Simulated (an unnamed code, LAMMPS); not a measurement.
# Gaps and forces of liquid Al2O3 at 2363 K (220 atoms) up the ladder of functionals

What does exact exchange change in liquid Al2O3 at 2363 K (220 atoms)?

Main program and level: unnamed code; Kohn-Sham DFT, PBE, PAW (set soft_2), plane waves.

### Step 1. The starting structure

The cell holds 220 atoms: 88 Al and 132 O. Cell: a = 13.644 Å, b = 13.644 Å, c = 13.644 Å, α = 90.0°, β = 90.0°, γ = 90.0°. 220 atoms (88 Al, 132 O) placed at random at 2.93 g/cm³, melted at 4500 K for 20 ps at fixed volume with the Morse and Coulomb pair potential with partial charges (Pedone, Malavasi, Menziani, Cormack and Segre, J. Phys. Chem. B 110, 11780 (2006)). Snapshot at the end of a hold of 20 ps at 2363 K and fixed volume.

What the set-up can't give: The network of bonds at the start is that of the classical potential that made the cell, and needn't be the one that DFT or experiment would give. Only the Γ point is sampled, in a cell whose shortest periodic width is 14 Å.

### Step 2. The classical run that made the cell

A classical potential makes the cell.

This step: classical MD, Morse and Coulomb pair potential with partial charges (Pedone, Malavasi, Menziani, Cormack and Segre, J. Phys. Chem. B 110, 11780 (2006)) (LAMMPS 22 Jul 2025 - Update 4).

Input file in.lmp:

```
# melt-quench of Al88O132
units metal
atom_style charge
boundary p p p
region box block 0 13.6438 0 13.6438 0 13.6438
create_box 2 box
mass 1 26.9815   # Al
mass 2 15.9990   # O
create_atoms 1 random 88 891320 NULL overlap 1.5 maxtry 2000
create_atoms 2 random 132 891327 NULL overlap 1.5 maxtry 2000
pair_style hybrid/overlay pedone 5.5 coul/long 8.0
pair_coeff * * coul/long
pair_coeff 1 2 pedone 0.361581 1.900442 2.164818 0.9   # Al-O
pair_coeff 2 2 pedone 0.042395 1.379316 3.618701 22   # O-O
set type 1 charge 1.8
set type 2 charge -1.2
kspace_style pppm 1.0e-4
neigh_modify delay 0 every 1 check yes
thermo_style custom step time temp pe press density
thermo_modify norm yes
timestep 0.002
thermo 100
min_style cg
minimize 1e-4 1e-4 200 2000
reset_timestep 0
velocity all create 4500 891321 mom yes dist gaussian
fix lim all nve/limit 0.05
fix lan all langevin 4500 4500 0.2 891322 zero yes
thermo 500
run 1000 post no
unfix lim
unfix lan
thermo 1666
fix md all nvt temp 4500 4500 0.2
run 10000 post no
unfix md
thermo 1666
fix md all nvt temp 4500 2363 0.2
run 5000 post no
unfix md
compute msd all msd com yes
thermo 2500
fix md all nvt temp 2363 2363 0.2
run 10000 post no
print "== T2363: mean square displacement over the hold $(c_msd[4]:%.2f) A^2"
unfix md
uncompute msd
write_dump all custom T2363.dump id type xs ys zs modify sort id
```

On the command line:

```bash
$ lmp -in in.lmp -log none -nocite
```

Numbers of over 12 decimals in the logs are rounded to 6 here.

The log of the run:

```text
LAMMPS (22 Jul 2025 - Update 4)
Created orthogonal box = (0 0 0) to (13.6438 13.6438 13.6438)
Created 88 atoms
Created 132 atoms
PPPM initialization ...
  G vector (1/distance) = 0.38230757
  grid = 15 15 15
  estimated relative force accuracy = 5.5049267e-05
   Step          Time           Temp          PotEng         Press         Density
         0   0              0             -1.3581129      759900.13      2.9330909
        97   0.194          0             -13.445212     -91623.912      2.9330909
Minimization stats:
  Stopping criterion = energy tolerance
  Energy initial, next-to-last, final =
     -1.35811289063415  -13.4442151916057  -13.4452120279387
  Force two-norm initial, final = 435.43866 2.4053851
  Iterations, force evaluations = 97 116
   Step          Time           Temp          PotEng         Press         Density
[... 8 lines left out ...]
      4998   9.996          4285.7773     -12.790604      24881.706      2.9330909
      6664   13.328         4466.6796     -12.726937      39561.67       2.9330909
      8330   16.66          4260.1176     -12.806815     -2441.0196      2.9330909
      9996   19.992         4610.915      -12.806843      52132.911      2.9330909
[... 1 line left out ...]
   Step          Time           Temp          PotEng         Press         Density
[... 5 lines left out ...]
   Step          Time           Temp          PotEng         Press         Density
[... 2 lines left out ...]
     20000   40             2557.3085     -13.163713     -4153.9016      2.9330909
     22500   45             2316.5931     -13.08259      -47526.492      2.9330909
     25000   50             2218.072      -13.139514     -10134.634      2.9330909
     26000   52             2343.4803     -13.149184     -22967.505      2.9330909
== T2363: mean square displacement over the hold 30.95 A^2
```

### Step 3. Plane-wave single point

This run is the reference for what follows, at a cutoff of 420 eV.

Input file input.yaml:

```yaml
crystal:
  lattice:
    - [13.6438, 0.0, 0.0]
    - [0.0, 13.6438, 0.0]
    - [0.0, 0.0, 13.6438]
  atoms:
    - { symbol: Al, position: [0.09562, 0.29061, 0.07516] }
    - { symbol: Al, position: [0.66768, 0.27562, 0.21043] }
    - { symbol: Al, position: [0.75453, 0.08786, 0.34498] }
    - { symbol: Al, position: [0.22474, 0.31674, 0.33586] }
    - { symbol: Al, position: [0.61301, 0.92456, 0.50813] }
    - { symbol: Al, position: [0.72161, 0.0285, 0.90387] }
    - { symbol: Al, position: [0.7338, 0.36455, 0.04202] }
    - { symbol: Al, position: [0.12013, 0.25417, 0.48806] }
    - { symbol: Al, position: [0.76795, 0.27019, 0.85211] }
    - { symbol: Al, position: [0.39395, 0.49177, 0.91394] }
    - { symbol: Al, position: [0.01424, 0.76779, 0.80116] }
    - { symbol: Al, position: [0.53689, 0.3187, 0.35096] }
    - { symbol: Al, position: [0.91968, 0.22106, 0.37278] }
    - { symbol: Al, position: [0.62772, 0.17693, 0.98348] }
    - { symbol: Al, position: [0.47071, 0.75317, 0.17586] }
    - { symbol: Al, position: [0.55108, 0.74045, 0.41222] }
    - { symbol: Al, position: [0.44439, 0.53977, 0.49537] }
    - { symbol: Al, position: [0.12362, 0.9227, 0.13157] }
    - { symbol: Al, position: [0.9192, 0.13484, 0.58036] }
    - { symbol: Al, position: [0.00115, 0.39604, 0.33399] }
    - { symbol: Al, position: [0.40245, 0.17824, 0.97485] }
    - { symbol: Al, position: [0.69076, 0.64393, 0.80392] }
    - { symbol: Al, position: [0.44617, 0.08871, 0.52528] }
    - { symbol: Al, position: [0.82151, 0.53534, 0.93492] }
    - { symbol: Al, position: [0.90923, 0.94438, 0.81943] }
    - { symbol: Al, position: [0.09171, 0.99955, 0.61077] }
    - { symbol: Al, position: [0.57028, 0.61126, 0.98265] }
    - { symbol: Al, position: [0.79165, 0.07756, 0.14151] }
    - { symbol: Al, position: [0.05449, 0.59852, 0.70211] }
    - { symbol: Al, position: [0.74581, 0.63343, 0.40018] }
    - { symbol: Al, position: [0.95242, 0.11176, 0.78926] }
    - { symbol: Al, position: [0.16531, 0.78366, 0.33065] }
    [... 182 atom lines left out ...]
    - { symbol: O, position: [0.43813, 0.3274, 0.93737] }
    - { symbol: O, position: [0.676, 0.14382, 0.1472] }
    - { symbol: O, position: [0.02167, 0.98205, 0.12074] }
    - { symbol: O, position: [0.16749, 0.60723, 0.14317] }
    - { symbol: O, position: [0.08384, 0.6878, 0.30506] }
    - { symbol: O, position: [0.2434, 0.24626, 0.98164] }
kpoints:
  mp_grid: { grid: [1, 1, 1] }
hamiltonian:
  xc: pbe
scf:
  occupations: { method: fermi_dirac, width: 0.204 }
output:
  forces: true
  stress: true
  populations: true
  dos:
    method: { smearing: { sigma: 0.08 } }
    de: 0.1
    projected: { site_lists: { Al: [Al], O: [O] } }
  eigenvalues: true
  write_density: true
  write_potential: true
  volumetric_format: npy
```

On the command line:

```bash
$ dft run input.yaml --threads 10 --pin off --max-ram 102400MiB --backend cuda --events-out ev --progress --plain --runs-dir out
```

The log of the run:

```text
band count auto-derived: 778 (N_el = 1056.0; filled up to band 528; 748 by the electrons, moments and atoms)
Engine: dft, x86_64-unknown-linux-gnu
Pseudopotentials: kind: paw
Pseudopotential: Al, paw, valence charge 3, recommended cutoff 420 eV (normal), Al.paw
Pseudopotential: O, paw, valence charge 6, recommended cutoff 420 eV (normal), O.paw
[... 5 lines on functional and potentials left out ...]
device memory: the entry about to start is reckoned to put 7.4 GiB on a device that reports 78.6 GiB free
GPU FFT provider: cuFFT
GPU libraries: cuBLAS 13.8.2, cuFFT 12.4.0, cuSOLVER 12.3.4
Crystal: 220 atoms, lattice volume = 2539.838 Å³
Basis set: ecut = 420 eV, 49509 PW (Γ), exchange–correlation on 192×192×192 points (8 copies of the dense FFT grid, shifted against one another)
Bands: 778, of which v1, the nominal top of the filled ones, is band 528 counted from 1 (527 counted from 0)
Symmetry: 1 space group operations
Space group: P1 (ITA 1), of the structure as read, at distance tolerance 1.4e-4 Å
k-points: 1
[... 5 lines on functional and potentials left out ...]
Initial density: superposition of atomic densities (neutral atoms: chi_scale 0, normalization atom), corrected by the library's trained network
Initial wavefunctions: pseudopotential atomic-orbital guess
GPU buffer pool allocated for 884736 grid points (all kernels)
GPU transforms: local potential and band sums: pruned to the plane-wave sphere, on 90×90×90
Functional: x = pbe(κ = 0.804, μ = 0.219515), c = pbe(β = 0.066725)
SCF iter   1: F=—  HF=-122398.275655 eV  |F-HF|=—  |Δ(HF+E_count)|=         —  Δρ=3.41e-3  dr2=4.60e-1  ethr=1.77e-3  ⟨swp⟩=5.0  Hψ=3318  notcnv=0  defer=116
preconditioner: auto → Resta (q_TF=auto, 2.357 Å⁻¹)  ε∞=3.5  [insulator: Δε(μ)=1.546 eV  Ē_g=15.206 eV  σ=0.204 eV  W_gap=0.95  n_scr=586 (ndim 8)  ℏωp=23.9 eV  f_vac=0.060  D(μ)=0.71/eV (n_scr^D=0)  ε∞_Penn≈3.5]
SCF iter   2: F=—  HF=-122398.209893 eV  |F-HF|=—  |Δ(HF+E_count)|=   6.58e-2  Δρ=1.89e-3  dr2=1.04e-1  ethr=4.36e-5  ⟨swp⟩=2.0  Hψ=1174  notcnv=0  defer=116
SCF iter   3: F=—  HF=-122398.210929 eV  |F-HF|=—  |Δ(HF+E_count)|=   1.04e-3  Δρ=8.78e-4  dr2=2.95e-2  ethr=9.85e-6  ⟨swp⟩=2.0  Hψ=1048  notcnv=0  defer=116
SCF iter   4: F=—  HF=-122398.210471 eV  |F-HF|=—  |Δ(HF+E_count)|=   4.59e-4  Δρ=3.09e-4  dr2=2.65e-3  ethr=2.79e-6  ⟨swp⟩=2.0  Hψ=1035  notcnv=0  defer=116
SCF iter   5: F=—  HF=-122398.208696 eV  |F-HF|=—  |Δ(HF+E_count)|=   1.78e-3  Δρ=1.97e-4  dr2=8.96e-4  ethr=2.51e-7  ⟨swp⟩=2.0  Hψ=1038  notcnv=0  defer=116
SCF iter   6: F=—  HF=-122398.208742 eV  |F-HF|=—  |Δ(HF+E_count)|=   4.66e-5  Δρ=5.29e-5  dr2=7.70e-5  ethr=8.49e-8  ⟨swp⟩=2.0  Hψ=1041  notcnv=0  defer=116
SCF iter   7: F=—  HF=-122398.210059 eV  |F-HF|=—  |Δ(HF+E_count)|=   1.32e-3  Δρ=2.97e-5  dr2=2.30e-5  ethr=7.29e-9  ⟨swp⟩=2.0  Hψ=1311  notcnv=0  defer=116
SCF iter   8: F=—  HF=-122398.210069 eV  |F-HF|=—  |Δ(HF+E_count)|=   9.77e-6  Δρ=1.22e-5  dr2=4.23e-6  ethr=2.18e-9  ⟨swp⟩=2.0  Hψ=1050  notcnv=0  defer=116
SCF iter   9: F=—  HF=-122398.210072 eV  |F-HF|=—  |Δ(HF+E_count)|=   2.97e-6  Δρ=6.29e-6  dr2=9.96e-7  ethr=4.01e-10  ⟨swp⟩=2.0  Hψ=1041  notcnv=0  defer=116
SCF iter  10: F=—  HF=-122398.210072 eV  |F-HF|=—  |Δ(HF+E_count)|=   2.19e-7  Δρ=2.51e-6  dr2=1.62e-7  ethr=9.44e-11  ⟨swp⟩=2.0  Hψ=1038  notcnv=0  defer=116
SCF iter  11: F=-122398.210072 eV  HF=-122398.210072 eV  |F-HF|=6.52e-9  |Δ(HF+E_count)|=   1.25e-7  Δρ=1.36e-6  dr2=4.60e-8  ethr=9.47e-12  ⟨swp⟩=28.0  Hψ=9098  notcnv=0
SCF 1 converged in 11 iterations: F = -122398.210072 eV  dr2 = 4.60e-8
  greatest PAW one-centre occupation: 0.881 electrons in one spin orbital (limit 2), on the O atom at site 203 (counted from 0), in its partial waves of l = 0
SCF converged after 11 iterations
Free energy (F): -122398.210072 eV
Harris-Foulkes:  -122398.210072 eV  (|F-HF|=6.52e-9)
Internal energy: -122397.987543 eV  (E = F + TS)
E sigma→0 (E₀):  -122398.098807 eV
Entropy (-TS):   -0.222530 eV (-1.011 meV/atom)
Fermi energy:    6.565976 eV
--- Per-component energies (eV) ---
  E_band       = -2089.012938
  E_kinetic    = 25776.372761
  E_local      = -62900.841813  (includes V_loc(G=0)·N_el)
  E_nonlocal   = 7221.906208
  E_hartree    = 24063.990682
  E_xc         = -13385.505033
  E_vxc        = -15170.056412  (∫ρ·V_xc dr)
  E_paw        = -62092.711468  (= ΣΔE_a)
  E_vpaw       = -5144.715708  (= ΣTr[D̂ρ^β])
  E_aug_tail   = 0.331502  (compensation charges beyond the density's cutoff)
  E_ewald      = -41081.530383
  E_smearing   = -0.222530  (= −TS)
  E_closure    = 0.000000  (closes the sum)
  Σ components = -122398.210072   (vs F -122398.210072, Δ=0.00e0)
--- Forces (eV/Å), atoms counted from 1 ---
  atom   1  Al    -3.81094128    -1.93709487    -1.01630385
  atom   2  Al     0.83323614     1.56822913    -0.90368323
  atom   3  Al     0.34588854    -1.86747383     2.75343662
  atom   4  Al    -1.40218864     0.41978575     3.59861094
  atom   5  Al     1.61443006     4.38971513    -1.48835938
  atom   6  Al    -0.29385756     0.19882072     1.17395264
  atom   7  Al    -0.71698142    -0.91521881    -1.34444131
  atom   8  Al    -1.02355503    -0.07132833    -1.08614099
  atom   9  Al     4.74037995    -3.56712045     7.25354334
  atom  10  Al     1.69172132     1.48090939     0.09073160
  atom  11  Al    -1.71908088     1.94073249    -0.96532406
  atom  12  Al    -2.69862384     1.00183954     6.42819389
  atom  13  Al    -2.00128354    -0.05264040     2.61315915
  atom  14  Al    -3.62669736    -3.49669274     1.63764980
[...]
atom 219  O      2.13744578     0.89379802     0.99781831
  atom 220  O      1.07916855     0.13444116    -0.62747852
  max |Σ_I F_I| component: 1.16e-4 eV/Å
--- Stress (GPa, compression-positive) ---
        7.093032      -0.967463       0.126178
       -0.967471       9.677622      -0.208127
        0.126179      -0.208133       8.036500
  P = ⅓ Tr σ = 8.2691 GPa (82.691 kbar)
--- Band table (eV) ---
  k-point 0: bands = ["-15.8901", "-15.4070", "-15.3359", "-15.1427", [... 762 levels ...], "16.2445", "16.2467", "16.2628", "16.2862", "16.3187", "16.3274", "16.3506", "16.3734", "16.4089", "16.4352", "16.4591", "16.4741"]
--- Löwdin populations: 220 sites ---
  site symbol       q [e]
     0     Al      1.6219
     1     Al      1.6744
     2     Al      1.7106
[...]
219      O      6.7712
  spilling = 0.008886 (of n_electrons = 1056.000000)
```

Wall time 5.2 s (1 × NVIDIA H100 80GB HBM3 with 10 threads of AMD EPYC 7R13 (Zen 3), shared host); peak memory 1.4 GiB.

That memory is the host's; the program planned up to 7.4 GiB on the GPU.

The run gave:

```
free energy                                      : -122398.2101 eV
free energy per atom                             : -556.3555 eV/atom
SCF cycles                                       : 11
pressure                                         : 8.269 GPa
r.m.s. force component                           : 2.413 eV/Å
longest force                                    : 12.91 eV/Å
Fermi energy                                     : 6.566 eV
gap (highest filled to lowest empty level) : 1.359 eV
levels partly filled by over 2 per cent          : 2
spilling of the projection                       : 0.008886
```

The r.m.s. force component of 2.4 eV/Å and the pressure of 8.3 GPa set the scale for the differences below.

(Continued in part 2 of 4.)

[Logs are printed without paths, hosts, clocks, repeated set-up lines and the standing remarks that a program may print on its own settings, such as how far it seeks lower states.]

[Hosts, paths, dates, database ids (printed as entryN), source tags and the programs' standing remarks are cut or masked in the printed files.]
